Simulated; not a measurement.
# Charge state +1 of Ca_Ga in GaN (F-43m)

One charge state (+1) of a substitutional impurity in GaN (F-43m), run in a cell of 54 host atoms with 1 Ga taken out and 1 Ca put in.

Main program and level: unnamed code; plane-wave PAW DFT, r2SCAN; relaxation and single points of a defect supercell at fixed charge in a uniform background.

## 1. Starting point

The cell holds 54 atoms: 26 Ga, 27 N and 1 Ca. Its edges and angles: a = 9.542 Å, b = 9.542 Å, c = 9.542 Å, α = 60.0°, β = 60.0°, γ = 60.0°. It derives from GaN (space group F-43m). Nearest the centre at fractional (0.333, 0.667, 0.667): Ca35 at 0.00 Å, N30 at 1.95 Å, N18 at 1.95 Å, N34 at 1.95 Å, N36 at 1.95 Å, Ga33 at 3.18 Å, Ga17 at 3.18 Å, Ga29 at 3.18 Å. The cell carries charge +1.

Structure file:

```xyz
54
Lattice="0.0000 6.7473 6.7473 6.7473 0.0000 6.7473 6.7473 6.7473 0.0000" Properties=species:S:1:pos:R:3 pbc="T T T"
Ga    0.0000    0.0000    0.0000
N     1.1245    1.1245    1.1245
Ga    2.2491    2.2491    0.0000
N     3.3736    3.3736    1.1245
Ga    4.4982    4.4982    0.0000
N     5.6227    5.6227    1.1245
Ga    2.2491    0.0000    2.2491
N     3.3736    1.1245    3.3736
Ga    4.4982    2.2491    2.2491
N     5.6227    3.3736    3.3736
Ga    6.7473    4.4982    2.2491
N     7.8718    5.6227    3.3736
Ga    4.4982    0.0000    4.4982
N     5.6227    1.1245    5.6227
Ga    6.7473    2.2491    4.4982
N     7.8718    3.3736    5.6227
Ga    8.9964    4.4982    4.4982
N    10.1209    5.6227    5.6227
Ga    0.0000    2.2491    2.2491
N     1.1245    3.3736    3.3736
Ga    2.2491    4.4982    2.2491
N     3.3736    5.6227    3.3736
Ga    4.4982    6.7473    2.2491
N     5.6227    7.8718    3.3736
Ga    2.2491    2.2491    4.4982
N     3.3736    3.3736    5.6227
Ga    4.4982    4.4982    4.4982
N     5.6227    5.6227    5.6227
Ga    6.7473    6.7473    4.4982
N     7.8718    7.8718    5.6227
Ga    4.4982    2.2491    6.7473
N     5.6227    3.3736    7.8718
Ga    6.7473    4.4982    6.7473
N     7.8718    5.6227    7.8718
Ca    8.9964    6.7473    6.7473
N    10.1209    7.8718    7.8718
Ga    0.0000    4.4982    4.4982
N     1.1245    5.6227    5.6227
Ga    2.2491    6.7473    4.4982
N     3.3736    7.8718    5.6227
Ga    4.4982    8.9964    4.4982
N     5.6227   10.1209    5.6227
Ga    2.2491    4.4982    6.7473
N     3.3736    5.6227    7.8718
Ga    4.4982    6.7473    6.7473
N     5.6227    7.8718    7.8718
Ga    6.7473    8.9964    6.7473
N     7.8718   10.1209    7.8718
Ga    4.4982    4.4982    8.9964
N     5.6227    5.6227   10.1209
Ga    6.7473    6.7473    8.9964
N     7.8718    7.8718   10.1209
Ga    8.9964    8.9964    8.9964
N    10.1209   10.1209   10.1209
```

Known beforehand: the electronic dielectric constant, 6.00, and the static one, 10.56, computed on the host (DFPT, PBEsol, on the r2SCAN cell), and a cell off the functional's own equilibrium shifts the ionic part.

The cell's shortest repeat is 9.5 Å.

The run is spin-polarised, with the moment locked to 2 μB.

## 2. Geometry, r2SCAN

Each atom starts 0.05 Å or so off its site in a random direction: a symmetric start keeps its symmetry, and would miss off-centre moves and Jahn–Teller distortions. Forces are taken on a 2×2×2 shifted mesh. The cell holds 1 electron fewer than the neutral one, with a uniform background that keeps it neutral on the whole. The moment is locked at 2 μB to get this spin state; other moments, where tried, are runs of their own.

Input file qp1_M2.relax/input.yaml:

```yaml
crystal:
  lattice:
    - [0.0, 6.74729083, 6.74729083]
    - [6.74729083, 0.0, 6.74729083]
    - [6.74729083, 6.74729083, 0.0]
  atoms:
    - { symbol: Ga, position: [0.0, 0.0, 0.0] }
    - { symbol: "N", position: [0.08333333, 0.08333333, 0.08333333] }
    - { symbol: Ga, position: [0.0, 0.0, 0.33333333] }
    - { symbol: "N", position: [0.08333333, 0.08333333, 0.41666667] }
    - { symbol: Ga, position: [0.0, 0.0, 0.66666667] }
    - { symbol: "N", position: [0.08333333, 0.08333333, 0.75] }
    - { symbol: Ga, position: [0.0, 0.33333333, 0.0] }
    - { symbol: "N", position: [0.08333333, 0.41666667, 0.08333333] }
    - { symbol: Ga, position: [0.0, 0.33333333, 0.33333333] }
    - { symbol: "N", position: [0.08333333, 0.41666667, 0.41666667] }
    - { symbol: Ga, position: [0.0, 0.33333333, 0.66666667] }
    - { symbol: "N", position: [0.08333333, 0.41666667, 0.75] }
    - { symbol: Ga, position: [0.0, 0.66666667, 0.0] }
    - { symbol: "N", position: [0.08333333, 0.75, 0.08333333] }
    - { symbol: Ga, position: [0.0, 0.66666667, 0.33333333] }
    - { symbol: "N", position: [0.08333333, 0.75, 0.41666667] }
    - { symbol: Ga, position: [0.0, 0.66666667, 0.66666667] }
    - { symbol: "N", position: [0.08333333, 0.75, 0.75] }
    - { symbol: Ga, position: [0.33333333, 0.0, 0.0] }
    - { symbol: "N", position: [0.41666667, 0.08333333, 0.08333333] }
    - { symbol: Ga, position: [0.33333333, 0.0, 0.33333333] }
    - { symbol: "N", position: [0.41666667, 0.08333333, 0.41666667] }
    - { symbol: Ga, position: [0.33333333, 0.0, 0.66666667] }
    - { symbol: "N", position: [0.41666667, 0.08333333, 0.75] }
    - { symbol: Ga, position: [0.33333333, 0.33333333, 0.0] }
    - { symbol: "N", position: [0.41666667, 0.41666667, 0.08333333] }
    - { symbol: Ga, position: [0.33333333, 0.33333333, 0.33333333] }
    - { symbol: "N", position: [0.41666667, 0.41666667, 0.41666667] }
    - { symbol: Ga, position: [0.33333333, 0.33333333, 0.66666667] }
    - { symbol: "N", position: [0.41666667, 0.41666667, 0.75] }
    - { symbol: Ga, position: [0.33333333, 0.66666667, 0.0] }
    - { symbol: "N", position: [0.41666667, 0.75, 0.08333333] }
    - { symbol: Ga, position: [0.33333333, 0.66666667, 0.33333333] }
    - { symbol: "N", position: [0.41666667, 0.75, 0.41666667] }
    - { symbol: Ca, position: [0.33333333, 0.66666667, 0.66666667] }
    - { symbol: "N", position: [0.41666667, 0.75, 0.75] }
    - { symbol: Ga, position: [0.66666667, 0.0, 0.0] }
    - { symbol: "N", position: [0.75, 0.08333333, 0.08333333] }
    - { symbol: Ga, position: [0.66666667, 0.0, 0.33333333] }
    - { symbol: "N", position: [0.75, 0.08333333, 0.41666667] }
    - { symbol: Ga, position: [0.66666667, 0.0, 0.66666667] }
    - { symbol: "N", position: [0.75, 0.08333333, 0.75] }
    - { symbol: Ga, position: [0.66666667, 0.33333333, 0.0] }
    - { symbol: "N", position: [0.75, 0.41666667, 0.08333333] }
    - { symbol: Ga, position: [0.66666667, 0.33333333, 0.33333333] }
    - { symbol: "N", position: [0.75, 0.41666667, 0.41666667] }
    - { symbol: Ga, position: [0.66666667, 0.33333333, 0.66666667] }
    - { symbol: "N", position: [0.75, 0.41666667, 0.75] }
    - { symbol: Ga, position: [0.66666667, 0.66666667, 0.0] }
    - { symbol: "N", position: [0.75, 0.75, 0.08333333] }
    - { symbol: Ga, position: [0.66666667, 0.66666667, 0.33333333] }
    - { symbol: "N", position: [0.75, 0.75, 0.41666667] }
    - { symbol: Ga, position: [0.66666667, 0.66666667, 0.66666667] }
    - { symbol: "N", position: [0.75, 0.75, 0.75] }
  host:
    repeats: [3, 3, 3]
    atoms:
      - { symbol: Ga, position: [0.0, 0.0, 0.0] }
      - { symbol: "N", position: [0.25, 0.25, 0.25] }
total_charge: 1
basis:
  ecutwfc: 500
  xc_grid: 2
hamiltonian:
  xc: r2scan
  pseudopotentials: { kind: paw, paw: { folder: soft_1 } }
kpoints:
  mp_grid: { grid: [2, 2, 2], shift: [0.5, 0.5, 0.5] }
magnetization:
  spin_polarized: true
  initial_magnetization: 2
  spin_locking: { lock_magnetization: hard }
scf:
  occupations: { method: fixed }
  max_iter: 80
output:
  forces: true
  charged_corrections:
    epsilon: 6.0
    static_epsilon: 10.56
    defect_position: [0.333333, 0.666667, 0.666667]
relax:
  f_tol: 0.02
  max_steps: 80
  random_displacement: { amplitude: 0.05, seed: 9549 }
checkpoint:
  write: "../qp1_M2.relax.run"
  compress: false
  write_wavefunctions: true
  write_every: 100000
```

Started as:

```
dft run input.yaml --threads 4 --pin off --max-ram 15073MiB --backend cpu --events-out ev --progress --plain --runs-dir out
```

Numbers of over 12 decimals in the logs are rounded to 6 here.

The program printed:

```text
[... repeated set-up lines and file paths are left out, and long positions are rounded to six places ...]
Warning: This run holds its total moment fixed (magnetization.spin_locking.lock_magnetization: hard) and mixes its density by anderson or broyden (scf.mixing.algorithm, typed or taken by auto). [...]
Engine: dft, aarch64-unknown-linux-gnu
Pseudopotentials: kind: paw
Pseudopotential: Ga, paw, valence charge 13, recommended cutoff 500 eV (meta_gga), soft_1/Ga.paw
Pseudopotential: N, paw, valence charge 5, recommended cutoff 500 eV (meta_gga), soft_1/N.paw
Pseudopotential: Ca, paw, valence charge 10, recommended cutoff 500 eV (meta_gga), soft_1/Ca.paw
Functional definition: r2SCAN
  parameter k0 = 0.174
  parameter k1 = 0.065
  parameter a1 = 4.9479
  exchange = r2scan_x(k0 = k0, k1 = k1, a1 = a1)
  correlation = r2scan_c
Crystal: 54 atoms, lattice volume = 614.353 Å³
Basis set: ecut = 500 eV, 15593 PW (Γ), exchange–correlation on 144×144×144 points (8 copies of the dense FFT grid, shifted against one another)
Bands: 296, of which v1, the nominal top of the filled ones, is band 241 counted from 1 (240 counted from 0)
Symmetry: 1 space group operations
k-points: 4 of 8 (time reversal used)
Non-local potential: Ga, projectors of the file, l = 0: 2, l = 1: 2, l = 2: 3, l = 3: 1
Non-local potential: N, projectors of the file, l = 0: 2, l = 1: 2, l = 2: 1
Non-local potential: Ca, projectors of the file, l = 0: 3, l = 1: 2, l = 2: 2
PAW form: soft (Blöchl's): semilocal exchange-correlation on the pseudo side does not see the compensation charge
PAW frozen core: Ga, regenerated for the run's functional (the file was generated under x = pbe(κ = 0.804, μ = 0.219515), c = pbe(β = 0.066725))
PAW frozen core: N, regenerated for the run's functional (the file was generated under x = pbe(κ = 0.804, μ = 0.219515), c = pbe(β = 0.066725))
PAW frozen core: Ca, regenerated for the run's functional (the file was generated under x = pbe(κ = 0.804, μ = 0.219515), c = pbe(β = 0.066725))
PAW one-centre angular grid: Ga, 590 points (default); XC on 160 Gauss nodes
PAW one-centre angular grid: N, 302 points (default); XC on 160 Gauss nodes
PAW one-centre angular grid: Ca, 302 points (default); XC on 160 Gauss nodes
Initial density: superposition of atomic densities (chi_scale 0.1, normalization cell, long waves kept (reshape's long-wave potential 0.13 eV rms))
Starting moments: Σ|m| = 2 μB on 54 of 54 sites
Initial wavefunctions: pseudopotential atomic-orbital guess
Functional: x = r2scan, c = r2scan; τ floored in thin density (d = 2e-4 eV/Å³)
SCF iter   1: F=—  HF=-110816.954134 eV  |F-HF|=—  |Δ(HF+E_count)|=         —  Δρ=6.21e-2 (↑6.03e-2 ↓6.21e-2)  dr2=9.01e1  dr2_τ=1.98e0  dr2_m=1.30e-1  M=2.000 μB ∫|m|=2.052 μB  β_m=1.20  ethr=3.10e-3  ⟨swp⟩=5.8  Hψ=6980  notcnv=0  defer=402
preconditioner: auto → Resta (q_TF=auto, 2.620 Å⁻¹)  ε∞=4.5  [insulator: Δε(μ)=0.076 eV  Ē_g=17.671 eV  n_scr=168 (ndim 8)  ℏωp=32.8 eV  f_vac=0.000  ε∞_Penn≈4.5]
spin=Collinear: Resta preconditioning applied to the charge; magnetization (m = ρ↑ − ρ↓) channel mixes plain (no charge-response kernel on spin).
SCF iter   2: F=—  HF=-110801.120451 eV  |F-HF|=—  |Δ(HF+E_count)|=    1.58e1  Δρ=3.97e-2 (↑3.97e-2 ↓3.84e-2)  dr2=3.50e1  dr2_τ=1.02e-1  dr2_m=8.15e-3  M=2.000 μB ∫|m|=2.342 μB  β_m=1.20  ethr=3.10e-3  ⟨swp⟩=2.5  Hψ=4558  notcnv=0  defer=416  κ⁻¹=1.0e0(r=1)
SCF iter   3: F=—  HF=-110796.544860 eV  |F-HF|=—  |Δ(HF+E_count)|=    4.58e0  Δρ=2.22e-2 (↑1.60e-2 ↓2.22e-2)  dr2=5.69e0  dr2_τ=7.47e-2  dr2_m=2.80e-1  M=2.000 μB ∫|m|=2.682 μB  β_m=1.20  ethr=3.10e-3  ⟨swp⟩=3.0  Hψ=4433  notcnv=0  defer=418  κ⁻¹=9.2e-2(r=2)
SCF iter   4: F=—  HF=-110796.419122 eV  |F-HF|=—  |Δ(HF+E_count)|=   1.26e-1  Δρ=1.42e-2 (↑1.28e-2 ↓1.42e-2)  dr2=3.04e0  dr2_τ=2.08e-2  dr2_m=2.10e-2  M=2.000 μB ∫|m|=2.493 μB  β_m=1.20  ethr=1.18e-3  ⟨swp⟩=2.1  Hψ=2828  notcnv=0  defer=424  κ⁻¹=1.5e-2(r=3)
SCF iter   5: F=—  HF=-110796.303760 eV  |F-HF|=—  |Δ(HF+E_count)|=   1.15e-1  Δρ=7.70e-3 (↑5.31e-3 ↓7.70e-3)  dr2=8.42e-1  dr2_τ=1.42e-2  dr2_m=5.40e-2  M=2.000 μB ∫|m|=2.366 μB  β_m=1.20  ethr=6.30e-4  ⟨swp⟩=2.2  Hψ=3120  notcnv=0  defer=421  κ⁻¹=3.3e-3(r=4)
SCF iter   6: F=—  HF=-110796.325157 eV  |F-HF|=—  |Δ(HF+E_count)|=   2.14e-2  Δρ=3.60e-3 (↑3.36e-3 ↓3.60e-3)  dr2=2.10e-1  dr2_τ=2.21e-3  dr2_m=1.86e-3  M=2.000 μB ∫|m|=2.360 μB  β_m=1.20  ethr=1.75e-4  ⟨swp⟩=2.2  Hψ=4113  notcnv=0  defer=424  κ⁻¹=2.0e-3(r=5)
SCF iter   7: F=—  HF=-110796.351125 eV  |F-HF|=—  |Δ(HF+E_count)|=   2.60e-2  Δρ=1.67e-3 (↑1.67e-3 ↓1.64e-3)  dr2=4.08e-2  dr2_τ=6.40e-4  dr2_m=1.90e-3  M=2.000 μB ∫|m|=2.370 μB  β_m=1.20  ethr=4.36e-5  ⟨swp⟩=2.0  Hψ=3797  notcnv=0  defer=424  κ⁻¹=6.0e-4(r=6)
SCF iter   8: F=—  HF=-110796.364310 eV  |F-HF|=—  |Δ(HF+E_count)|=   1.32e-2  Δρ=1.52e-3 (↑1.15e-3 ↓1.52e-3)  dr2=2.84e-2  dr2_τ=2.97e-4  dr2_m=1.25e-3  M=2.000 μB ∫|m|=2.372 μB  β_m=1.20  ethr=8.47e-6  ⟨swp⟩=2.0  Hψ=3897  notcnv=0  defer=424  κ⁻¹=1.4e-4(r=7)
SCF iter   9: F=—  HF=-110796.369002 eV  |F-HF|=—  |Δ(HF+E_count)|=   4.69e-3  Δρ=8.57e-4 (↑8.57e-4 ↓8.07e-4)  dr2=8.20e-3  dr2_τ=7.68e-5  dr2_m=1.73e-4  M=2.000 μB ∫|m|=2.369 μB  β_m=1.20  ethr=5.90e-6  ⟨swp⟩=2.4  Hψ=3897  notcnv=0  defer=424  κ⁻¹=6.8e-5(r=8)
[...]
relax step   5: F+E_penalty+E_count = -110800.77198740 eV  Δ(F+E_penalty+E_count) = -1.861e-4 eV  max|allowed force component| = 6.058e-3 eV/Å  Δτ_max = 0.0025 Å  (11 SCF iters, accepted)
NSCF: frozen V_eff on 4 k-points
the band table was solved once a step of the walk had ended and its energy, with any forces and stress, was formed, with the checks that follow a solve (9281 applications of the Hamiltonian). They found nothing against the state; [...]
iter 1 solved again at ethr=1.37e-12 eV; its pass at ethr=3.10e-3 eV (dr2=6.59e-9 eV) is discarded
SCF iter   1: F=—  HF=-110800.771987 eV  |F-HF|=—  |Δ(HF+E_count)|=         —  Δρ=7.29e-7 (↑3.95e-7 ↓7.29e-7)  dr2=6.67e-9  dr2_τ=1.01e-10  dr2_m=4.94e-10  M=2.000 μB ∫|m|=2.371 μB  β_m=1.20  ethr=1.37e-12  ⟨swp⟩=2.0  Hψ=8447  notcnv=0
SCF iter   2: F=-110800.771987 eV  HF=-110800.771987 eV  |F-HF|=9.31e-10  |Δ(HF+E_count)|=   2.47e-9  Δρ=4.55e-7 (↑3.34e-7 ↓4.55e-7)  dr2=4.04e-9  dr2_τ=2.28e-11  dr2_m=5.87e-11  M=2.000 μB ∫|m|=2.371 μB  ethr=1.37e-12  ⟨swp⟩=2.0  Hψ=4324  notcnv=0
SCF 6 converged in 2 iterations: F = -110800.771987 eV  dr2 = 4.04e-9
NSCF: frozen V_eff on 4 k-points
the band table was solved once a step of the walk had ended and its energy, with any forces and stress, was formed, with the checks that follow a solve (7105 applications of the Hamiltonian). They found nothing against the state; [...]
SCF converged after 2 iterations
Stability not checked: this state was not tested for a lower state beside it, because the mixer in use, unlike msr1, does not test its closes by its own steps (another_mixer; see scf.mixing.algorithm and scf.lower_state_search)
Magnetization: 2.0000 μB (242.0000 up, 240.0000 down)
Absolute magnetization: 2.3728 μB (∫|ρ↑−ρ↓|, with the PAW one-centre terms)
Spin contamination: 0.0133 ħ² per cell (⟨S²⟩ above its minimum at these occupations)
Per-site moments (μB) at R_I (Å): [(6.395426345012132e-5, 0.803063), (0.00696221, 0.801390), (0.000114577, 0.803023), [... 51 left out ...]
Free energy (F): -110800.771987 eV
Harris-Foulkes:  -110800.771987 eV  (|F-HF|=9.31e-10)
Internal energy: -110800.771987 eV  (E = F + TS)
E sigma→0 (E₀):  -110800.771987 eV
Fermi energy:    9.460340 (↑ 9.359166, ↓ 9.460340) eV
--- Per-component energies (eV) ---
  E_band       = -460.819888
  E_kinetic    = 6635.778583
  E_local      = -37806.521658  (includes V_loc(G=0)·N_el)
  E_nonlocal   = -1252.355557
  E_hartree    = 23744.059280
  E_xc         = -3192.636768
  E_vxc        = -3896.053894  (∫ρ·V_xc dr)
  E_paw        = -56676.282404  (= ΣΔE_a)
  E_vpaw       = -11843.611376  (= ΣTr[D̂ρ^β])
  E_aug_tail   = 0.000437  (compensation charges beyond the density's cutoff)
  E_vtau       = 213.824656  (kinetic-family band-sum trace: ∫τ·v_τ [+ j·A + Jᵃ·Aᵃ] dr)
  E_ewald      = -42234.815285
  E_core_change = -17.998614  (= ΣΔE_core)
  E_smearing   = -0.000000  (= −TS)
  E_closure    = 0.000000  (closes the sum)
  E_deformation_potential = 18.301725  (in the stress; not in F)
  Σ components = -110800.771987   (vs F -110800.771987, Δ=0.00e0)
--- Forces (eV/Å), atoms counted from 1 ---
  atom   1  Ga    -0.00047828    -0.00054461    -0.00032879
  atom   2  N      0.00031613    -0.00076311     0.00006832
  [... 14 atoms left out ...]
  atom  17  Ga    -0.00020595    -0.00518992    -0.00394394
  atom  18  N      0.00142984    -0.00166111     0.00208536
  [... 6 atoms left out ...]
  atom  25  Ga    -0.00159382     0.00451053    -0.00037849
  [... 3 atoms left out ...]
  atom  29  Ga    -0.00366987     0.00254225    -0.00382906
  atom  30  N     -0.00189184     0.00240650    -0.00236336
  [... 2 atoms left out ...]
  atom  33  Ga    -0.00010657    -0.00225955     0.00310968
  atom  34  N      0.00306233     0.00232969    -0.00094844
  atom  35  Ca    -0.00076989    -0.00308176    -0.00075837
  atom  36  N     -0.00061852    -0.00376631     0.00033064
  [... 10 atoms left out ...]
  atom  47  Ga    -0.00251101     0.00152520     0.00093515
  [... 7 atoms left out ...]
  max |Σ_I F_I| component: 7.98e-3 eV/Å
--- Charged-cell corrections in eV (Makov–Payne, q = +1.000 e, ε = 10.560) ---
  F (periodic)     = -110800.771987  (uncorrected; the corrections below are reported, never added to it)
  E_corr1          = +0.231646  (monopole, q²α_M/2εL)
  F Makov-Payne    = -110800.540341  (F + E_corr1; no measured alignment; for a localised charge, not one spread in a band: unchecked)
  no potential alignment in this run, which stands beside a crystal: run the host's input off dft write-host-input, and read the two finished runs by dft place-levels (neither reads a slab, a wire or a sheet, whose cell leaves a vacuum)
--- Band table (eV; the first three rows and the last of 8) ---
  k-point 0 ↑: bands = ["-30.4070", "-10.9106", "-10.9072", "-10.8911", [... 288 left out ...] "18.8254", "18.8384", "18.8389", "19.2442"]
  k-point 1 ↑: bands = ["-30.4070", "-10.9110", "-10.9073", "-10.8911", [... 288 left out ...] "18.5854", "18.5976", "18.6833", "19.2670"]
  [... further k-points left out ...]
--- Relaxed structure (5 steps of the walk, 5 accepted, 0 SCFs on fresh bases) ---
  F+E_penalty+E_count = -110800.77198740 eV   max|allowed force component| = 6.058e-3 eV/Å
  atoms:
    - { symbol: Ga, position: [-0.000513, 0.000832, 6.628568305471535e-5] }
    - { symbol: N, position: [0.083185, 0.083954, 0.083169] }
    [... 14 atoms left out ...]
    - { symbol: Ga, position: [-0.004007, 0.666557, 0.665829] }
    - { symbol: N, position: [0.047834, 0.762431, 0.761619] }
    [... 6 atoms left out ...]
    - { symbol: Ga, position: [0.332225, 0.330825, 0.004772] }
    [... 3 atoms left out ...]
    - { symbol: Ga, position: [0.332254, 0.330508, 0.665810] }
    - { symbol: N, position: [0.427847, 0.382912, 0.761366] }
    [... 2 atoms left out ...]
    - { symbol: Ga, position: [0.332234, 0.666512, 0.329389] }
    - { symbol: N, position: [0.428286, 0.762628, 0.380731] }
    - { symbol: Ca, position: [0.332450, 0.667455, 0.665398] }
    - { symbol: N, position: [0.427298, 0.761673, 0.760866] }
    [... 10 atoms left out ...]
    - { symbol: Ga, position: [0.671290, 0.330740, 0.665815] }
    [... 7 atoms left out ...]
```

Elapsed: 18 min, on 4 threads of Arm Neoverse V1, shared host; peak memory 6.1 GiB; 70 min of CPU time.

The steps of the relaxation:

```csv
step,energy less that of the first step (eV),largest force component (eV/Å)
1,0.0000,4.5126
2,-3.6004,1.7305
3,-4.3743,0.2471
4,-4.3990,0.0268
5,-4.3992,0.0061
```

The atoms that moved most (Å, from the sites as typed, ahead of the random displacement, the mean shift of all atoms taken out):

```csv
atom,dx,dy,dz,length
N34,-0.161,-0.160,0.161,0.278
N18,0.159,-0.157,-0.158,0.274
N30,-0.154,0.156,-0.155,0.268
N36,0.149,0.149,0.148,0.258
Ga21,0.012,-0.029,0.031,0.045
Ga33,-0.031,-0.030,-0.011,0.044
Ga51,-0.029,0.013,0.031,0.044
Ga5,0.031,-0.028,0.012,0.043
```

The largest force component ends at 0.0061 eV/Å, within the tolerance of 0.02 eV/Å. The energy fell by 4.40 eV, counted from the randomly displaced start.

Neighbours of Ca35 at the end:

```csv
atom,distance (Å)
N36,2.217
N30,2.217
N18,2.218
N34,2.218
Ga33,3.212
Ga17,3.213
Ga29,3.214
Ga21,3.218
Ga5,3.219
Ga51,3.221
Ga47,3.223
Ga13,3.224
Ga23,3.224
Ga25,3.225
Ga53,3.226
Ga31,3.228
```

[end of part 1 of 2]

[Logs are printed without paths, hosts, clocks, repeated set-up lines and the standing remarks that a program may print on its own settings, such as how far it seeks lower states.]

[Hosts, paths, dates, database ids (printed as entryN), source tags and the programs' standing remarks are cut or masked in the printed files.]

[A defect's name tells the site on which it was built; relaxed atoms can leave that site.]

[For some hosts the program warned that the k-mesh of the response run may be too coarse for force constants and the static dielectric constant; such warnings are not shown here.]
